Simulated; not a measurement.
# Charge state +2 of Co_Li in LiF (Fm-3m), part 2 of 2

Aim: the structure, spin and electronic states of Co_Li in LiF (Fm-3m) with charge +2. The model is a cell of 54 host atoms with 1 Li taken out and 1 Co put in.

Plane-wave PAW DFT, PBEsol; relaxation and single points of a defect supercell at fixed charge in a uniform background.

So far: The structure; Relaxation, PBEsol.

### 2. Relaxation, PBEsol (continued)

Level of this step: plane-wave PAW DFT, PBEsol; relaxation of all atoms of a defect supercell at fixed charge in a uniform background; PAW set soft_1.

Step by step (22 of 26):

| step | energy less that of the first step (eV) | largest force component (eV/Å) |
| --- | --- | --- |
| 1 | 0.0000 | 1.4062 |
| 2 | -0.9711 | 1.0545 |
| 3 | -0.8816 | 2.5374 |
| 5 | -1.6438 | 0.0868 |
| 6 | -1.6403 | 0.1268 |
| 7 | -1.6486 | 0.0159 |
| 8 | -1.6489 | 0.0110 |
| 9 | -1.6490 | 0.0068 |
| 11 | -1.6491 | 0.0107 |
| 12 | -1.6398 | 0.2202 |
| 13 | -1.6492 | 0.0123 |
| 14 | -1.6493 | 0.0138 |
| 15 | -1.6494 | 0.0152 |
| 16 | -1.6496 | 0.0169 |
| 18 | -1.6499 | 0.0176 |
| 19 | -1.0051 | 2.5181 |
| 20 | -1.6501 | 0.0115 |
| 21 | -1.6486 | 0.0747 |
| 22 | -1.6505 | 0.0140 |
| 24 | -1.6506 | 0.0074 |
| 25 | -1.6506 | 0.0208 |
| 26 | -1.6507 | 0.0042 |

Relaxation steps 3, 6, 12, 19, 21, 23, 25 were tried and not accepted.

The atoms that moved most (Å, from the sites as typed, ahead of the random displacement, the mean shift of all atoms taken out):

| atom | dx | dy | dz | length |
| --- | --- | --- | --- | --- |
| Li35 | 0.080 | 0.000 | -0.107 | 0.134 |
| Li13 | -0.080 | 0.000 | 0.107 | 0.133 |
| Li9 | -0.080 | 0.107 | 0.000 | 0.133 |
| Li21 | 0.080 | -0.107 | 0.000 | 0.133 |
| Li53 | 0.079 | 0.107 | 0.001 | 0.133 |
| Li45 | -0.079 | -0.001 | -0.107 | 0.133 |
| Li49 | -0.079 | -0.107 | -0.001 | 0.133 |
| Li39 | 0.079 | 0.001 | 0.107 | 0.133 |

The largest force component ends at 0.0042 eV/Å, within the tolerance of 0.02 eV/Å. The energy fell by 1.65 eV, counted from the randomly displaced start.

Neighbours of Co51 at the end:

| atom | distance (Å) |
| --- | --- |
| F44 | 1.874 |
| F34 | 1.874 |
| F50 | 1.939 |
| F28 | 1.939 |
| F32 | 1.940 |
| F46 | 1.940 |
| Li37 | 2.951 |
| Li47 | 2.951 |
| Li15 | 2.951 |
| Li33 | 2.951 |
| Li39 | 2.965 |
| Li49 | 2.965 |
| Li45 | 2.965 |
| Li53 | 2.965 |
| Li9 | 2.965 |
| Li21 | 2.965 |

### 3. Single point

Defect states can disperse in a cell of this size, so the energy is taken again at a 2×2×2 shifted mesh, on the relaxed structure. This run also reports how far each state near the gap is spread, and the spin density at the nuclei.

The sampling is now a 2×2×2 shifted mesh.

File qp2_M4.point/input.yaml:

```yaml
crystal:
  checkpoint: "../qp2_M4.relax.run"
  host: checkpoint
total_charge: 2
basis:
  ecutwfc: 420
  xc_grid: 2
hamiltonian:
  xc: pbesol
  pseudopotentials: { kind: paw, paw: { folder: soft_1 }, xc_functional: pbe }
kpoints:
  mp_grid: { grid: [2, 2, 2], shift: [0.5, 0.5, 0.5] }
magnetization:
  spin_polarized: true
  initial_magnetization: 4
  spin_locking: { lock_magnetization: hard }
scf:
  occupations: { method: fermi_dirac, width: 0.01 }
  max_iter: 80
output:
  forces: true
  eigenvalues: true
  charged_corrections:
    epsilon: 2.09
    static_epsilon: 9.46
    defect_position: [0.666667, 0.666667, 0.333333]
  eigenstates: { localisation: true }
  populations: true
  efg: {}
checkpoint:
  read: "../qp2_M4.relax.run"
  write: "../qp2_M4.point.run"
  compress: false
  write_wavefunctions: false
  write_every: 100000
```

Started as:

```sh
$ dft run input.yaml --threads 4 --pin off --max-ram 7536MiB --backend cpu --events-out ev --progress --plain --runs-dir out
```

Numbers of over 12 decimals in the logs are rounded to 6 here.

What it wrote:

```text
[...]
crystal.checkpoint: the structure is that of <dir>, a `relax` run, at its step 26: its result, under pbesol at a charge of 2 e; 54 atoms read, 1 with a starting moment; crystal.structure_sha256 for this input is
[...]
Crystal: 54 atoms, lattice volume = 434.138 Å³
Basis set: ecut = 420 eV, 8441 PW (Γ), exchange–correlation on 120×120×120 points (8 copies of the dense FFT grid, shifted against one another)
Bands: 197, of which v1, the nominal top of the filled ones, is band 141 counted from 1 (140 counted from 0)
Symmetry: 1 space group operations
[...]
k-points: 4 of 8 (time reversal used)
[...]
Stability of the state it starts from, as read at its close in the collinear treatment: not read negative (Ritz values of 1 − χ₀K, real part plus size of imaginary part, from 0.095 to 0.15, by its mixing steps under no symmetry); [...]
Starting moments: Σ|m| = 4 μB on 1 of 54 sites; this step starts from the density that it was given
[...]
iter 1 solved again at ethr=9.02e-7 eV; its pass at ethr=3.10e-3 eV (dr2=2.54e-3 eV) is discarded
[...]
SCF iter  10: F=-32071.402190 eV  HF=-32071.402190 eV  |F-HF|=2.21e-8  |Δ(HF+E_count)|=   2.29e-8  Δρ=2.43e-6 (↑8.88e-7 ↓2.43e-6)  dr2=3.43e-8  dr2_m=3.56e-9  M=4.000 μB ∫|m|=4.065 μB  ethr=3.55e-11  ⟨swp⟩=11.9  Hψ=8012  notcnv=0
SCF 1 converged in 10 iterations: F = -32071.402190 eV  dr2 = 3.43e-8
[...]
SCF converged after 10 iterations
[...]
Magnetization: 4.0000 μB (143.0000 up, 139.0000 down)
Absolute magnetization: 4.0648 μB (∫|ρ↑−ρ↓|, with the PAW one-centre terms)
[...]
Per-site moments (μB) at R_I (Å): [(0.00065505, 0.800799), (0.00185179, 0.789306), (-2.1584534304701927e-6, 0.828095), [... 51 left out ...]
Free energy (F): -32071.402190 eV
[...]
Internal energy: -32071.401806 eV  (E = F + TS)
E sigma→0 (E₀):  -32071.401998 eV
Entropy (-TS):   -0.000383 eV (-0.007 meV/atom)
Fermi energy:    2.730231 (↑ 6.071232, ↓ 2.730231) eV
[...]
--- Forces (eV/Å), atoms counted from 1 ---
  atom   1  Li    -0.00027041    -0.00086476    -0.00182809
  atom   2  F     -0.00098791    -0.00253016    -0.00044480
  [... 12 atoms left out ...]
  atom  15  Li    -0.00497371    -0.00084733    -0.00247537
  [... 12 atoms left out ...]
  atom  28  F     -0.01471007    -0.00605536    -0.00939695
  [... 3 atoms left out ...]
  atom  32  F     -0.01291564    -0.00782113    -0.00628878
  [... 1 atom left out ...]
  atom  34  F     -0.00083555     0.01810899     0.01861045
  [... 2 atoms left out ...]
  atom  37  Li     0.00017328    -0.00040638    -0.00055382
  [... 6 atoms left out ...]
  atom  44  F     -0.00082756    -0.01740261    -0.02005365
  [... 1 atom left out ...]
  atom  46  F      0.01313719     0.00633725     0.00570664
  atom  47  Li    -0.00011185    -0.00121884     0.00051617
  [... 2 atoms left out ...]
  atom  50  F      0.01447640     0.00658596     0.01551785
  atom  51  Co     0.00162292     0.00059106    -0.00424949
  [... 3 atoms left out ...]
  max |Σ_I F_I| component: 2.45e-5 eV/Å
--- PAW observables at the nuclei: V_zz in 10²¹ V/m², potentials from the cell's mean, atoms counted from 1 ---
  [... 28 lines on atoms farther from the defect left out ...]
  atom  15  Li V_zz =    -0.066685   η = 0.9958   by run symmetry: allowed
            electrostatic potential = -167.231748 V   contact ρ = 92.992223 e/Å³   contact ρ_s (e/Å³): all electrons -0.001684, valence -0.001676
  [... 24 lines on atoms farther from the defect left out ...]
  atom  28  F  V_zz =    +7.032487   η = 0.4883   by run symmetry: allowed
[...]
atom  32  F  V_zz =    +7.033541   η = 0.4894   by run symmetry: allowed
[...]
atom  34  F  V_zz =    +6.422037   η = 0.0090   by run symmetry: allowed
[...]
atom  37  Li V_zz =    +0.065443   η = 0.9901   by run symmetry: allowed
[...]
atom  44  F  V_zz =    +6.421341   η = 0.0090   by run symmetry: allowed
[...]
atom  46  F  V_zz =    +7.034056   η = 0.4897   by run symmetry: allowed
[...]
atom  47  Li V_zz =    +0.065522   η = 0.9879   by run symmetry: allowed
[...]
atom  50  F  V_zz =    +7.031757   η = 0.4881   by run symmetry: allowed
[...]
atom  51  Co V_zz =   +21.122657   η = 0.0524   by run symmetry: allowed
[...]
--- Charged-cell corrections in eV (Makov–Payne, q = +2.000 e, ε = 2.090 of the electrons, 9.460 with the ions) ---
[...]
E_corr1          = +5.256127  (monopole, q²α_M/2εL)
  F Makov-Payne    = n/a  (the rows are of the electrons' constant alone; dft place-levels tells what screens the charge)
[...]
--- Band table (eV; the first three rows and the last of 8) ---
[...]
[... further k-points left out ...]
--- Löwdin populations: 54 sites ---
  site symbol       q [e]    m [muB]
     0     Li      2.2117     0.0006
     1      F      7.7146     0.0018
  [... 12 atoms left out ...]
    14     Li      2.2191    -0.0004
  [... 12 atoms left out ...]
    27      F      7.6080     0.1266
  [... 3 atoms left out ...]
    31      F      7.6082     0.1264
  [... 1 atom left out ...]
    33      F      7.5637     0.1834
  [... 2 atoms left out ...]
    36     Li      2.2191    -0.0004
  [... 6 atoms left out ...]
    43      F      7.5636     0.1835
  [... 1 atom left out ...]
    45      F      7.6082     0.1264
    46     Li      2.2191    -0.0004
  [... 2 atoms left out ...]
    49      F      7.6080     0.1267
    50     Co     15.2879     3.0803
  [... 3 atoms left out ...]
  spilling = 0.005514 (of n_electrons = 282.000000)
```

The job ended after 80 s (4 threads of Arm Neoverse V1, shared host; peak memory 2 GiB; 5 min of CPU time).

Under PBEsol at a 2×2×2 shifted mesh the largest force component on this structure is 0.02 eV/Å.

From eigenstates.tsv, first k-point; energies on the run's zero. The participation number counts the atoms that a state is spread over, of 54; bands count from 0.

| spin | band | energy (eV) | occupation | participation | largest share on | share |
| --- | --- | --- | --- | --- | --- | --- |
| down | 133 | 1.377 | 1.00 | 18.1 | F16 | 0.09 |
| down | 134 | 1.421 | 1.00 | 17.4 | F26 | 0.08 |
| down | 135 | 1.434 | 1.00 | 15.7 | F24 | 0.11 |
| down | 136 | 1.478 | 1.00 | 20.8 | F10 | 0.07 |
| down | 137 | 1.484 | 1.00 | 20.2 | F52 | 0.07 |
| down | 138 | 2.667 | 1.00 | 1.6 | Co51 | 0.80 |
| down | 139 | 2.795 | 0.00 | 1.5 | Co51 | 0.80 |
| down | 140 | 2.797 | 0.00 | 1.5 | Co51 | 0.81 |
| down | 141 | 4.327 | 0.00 | 2.0 | Co51 | 0.69 |
| down | 142 | 4.919 | 0.00 | 1.8 | Co51 | 0.74 |
| down | 143 | 10.207 | 0.00 | 31.1 | Co51 | 0.09 |
| up | 137 | 1.417 | 1.00 | 17.2 | F26 | 0.09 |
| up | 138 | 1.433 | 1.00 | 16.4 | F26 | 0.10 |
| up | 139 | 1.474 | 1.00 | 20.7 | F10 | 0.07 |
| up | 140 | 1.483 | 1.00 | 21.8 | F52 | 0.06 |
| up | 141 | 1.885 | 1.00 | 4.2 | Co51 | 0.43 |
| up | 142 | 2.126 | 1.00 | 3.7 | Co51 | 0.47 |
| up | 143 | 10.010 | 0.00 | 24.4 | Co51 | 0.12 |
| up | 144 | 11.521 | 0.00 | 48.3 | Co51 | 0.04 |
| up | 145 | 12.012 | 0.00 | 40.5 | F34 | 0.06 |
| up | 146 | 12.064 | 0.00 | 47.3 | Co51 | 0.03 |
| up | 147 | 12.114 | 0.00 | 38.6 | F32 | 0.05 |

Under PBEsol at the first k-point of a 2×2×2 shifted mesh, the highest filled state is spin down, spread over 2 of 54 atoms, and the lowest empty one, 0.13 eV above it, is spin down, spread over 2 of 54 atoms.

Löwdin populations of the atoms near the centre, and their excess over far atoms of the same element, which can also hold differences between inequivalent host sites (the log counts sites from 0):

```csv
atom,distance from the centre (Å),electrons,excess
Co51,0.01,15.288,-
F34,1.86,7.564,-0.151
F44,1.88,7.564,-0.152
F46,1.94,7.608,-0.107
F50,1.94,7.608,-0.107
F28,1.94,7.608,-0.107
F32,1.94,7.608,-0.107
Li15,2.95,2.219,0.005
```

The largest moments in the atoms' spheres: Co51 2.95, F44 0.16, F34 0.16, F28 0.11, F50 0.11, F46 0.11 μB.

Contact couplings A = (2/3) μ0 ge μB gN μN ρs / (2S h), for each element's most abundant magnetic isotope:

```csv
atom,isotope,distance from the centre (Å),contact spin density (e/Å³),A (MHz)
Co51,59Co,0.01,-4.09,-160.3
F44,19F,1.88,0.449,69.9
F34,19F,1.86,0.448,69.9
F50,19F,1.94,0.441,68.7
F28,19F,1.94,0.440,68.7
F32,19F,1.94,0.440,68.7
F46,19F,1.94,0.440,68.6
F12,19F,4.48,0.00434,0.7
F18,19F,4.46,0.00434,0.7
F4,19F,4.46,0.00431,0.7
```

From the caveats of place-levels on the PBEsol run of this state at a 2×2×2 shifted mesh, each cut to its opening words:

- charge +2 (4 μB): it parts from the run that its charge is read beside by 2 carriers, of which the mean alone is read, by its potential at epsilon 2.09, taken for that of held [...]
- charge +2 (4 μB): its alignment with the host at atomic sites is doubtful: the cell is too small to show whether the defect's potential has decayed: take a larger one

### 4. Outcome

* charge: +2
* total moment: 4.00 μB, locked in the input
* energy over the lowest state of this charge, uncorrected: 0.50 eV
* energy gained in the first finished relaxation of this state as set up: 1.65 eV, from the randomly displaced start
* largest displacement from the ideal sites: 0.13 Å
* neighbours of Co51: F 1.87, F 1.87, F 1.94, F 1.94, F 1.94, F 1.94 Å
* correction by place-levels, image charge and alignment (PBEsol): 2.08 eV
* move of Co51 off its site: 0.00 Å
* highest filled state at the first k-point: spin down, spread over 2 of 54 atoms
* lowest empty state at the first k-point: 0.13 eV above it, spin down, spread over 2 of 54 atoms
* largest moment in an atom's sphere: 2.95 μB on Co51
* largest contact hyperfine coupling: -160 MHz (59Co, Co51)

What this shows: At charge +2 the cell relaxes by 1.65 eV from its start (a figure that depends in part on that start) in its first finished relaxation; after the last one (PBEsol) atoms stand up to 0.13 Å from the ideal sites; at the first k-point the highest filled state is spread over 2 of 54 atoms and the lowest empty one lies 0.13 eV above it. place-levels (PBEsol) holds charge +2 at 0 μB (lowest), 4 μB (0.59 eV over the lowest) and 2 μB (0.62 eV over the lowest), and puts (+2/+1) at 1.93 eV above the valence top, with a gap of 9.06 eV. Another run of this charge, with another spin or start, lies 0.50 eV lower under PBEsol at a 2×2×2 shifted mesh, so this is not the ground state. The energy fell by 1.651 eV from the randomly displaced start; against the sites as typed, Li35 ends farthest off, by 0.13 Å, once the mean shift is taken out. Keep in mind: the images are only 8.5 Å apart; PBEsol makes the gap too small and tends to spread out bound carriers.

[Logs are printed without paths, hosts, clocks, repeated set-up lines and the standing remarks that a program may print on its own settings, such as how far it seeks lower states.]

[Hosts, paths, dates, database ids (printed as entryN), source tags and the programs' standing remarks are cut or masked in the printed files.]

[A defect's name tells the site on which it was built; relaxed atoms can leave that site.]

[For some hosts the program warned that the k-mesh of the response run may be too coarse for force constants and the static dielectric constant; such warnings are not shown here.]
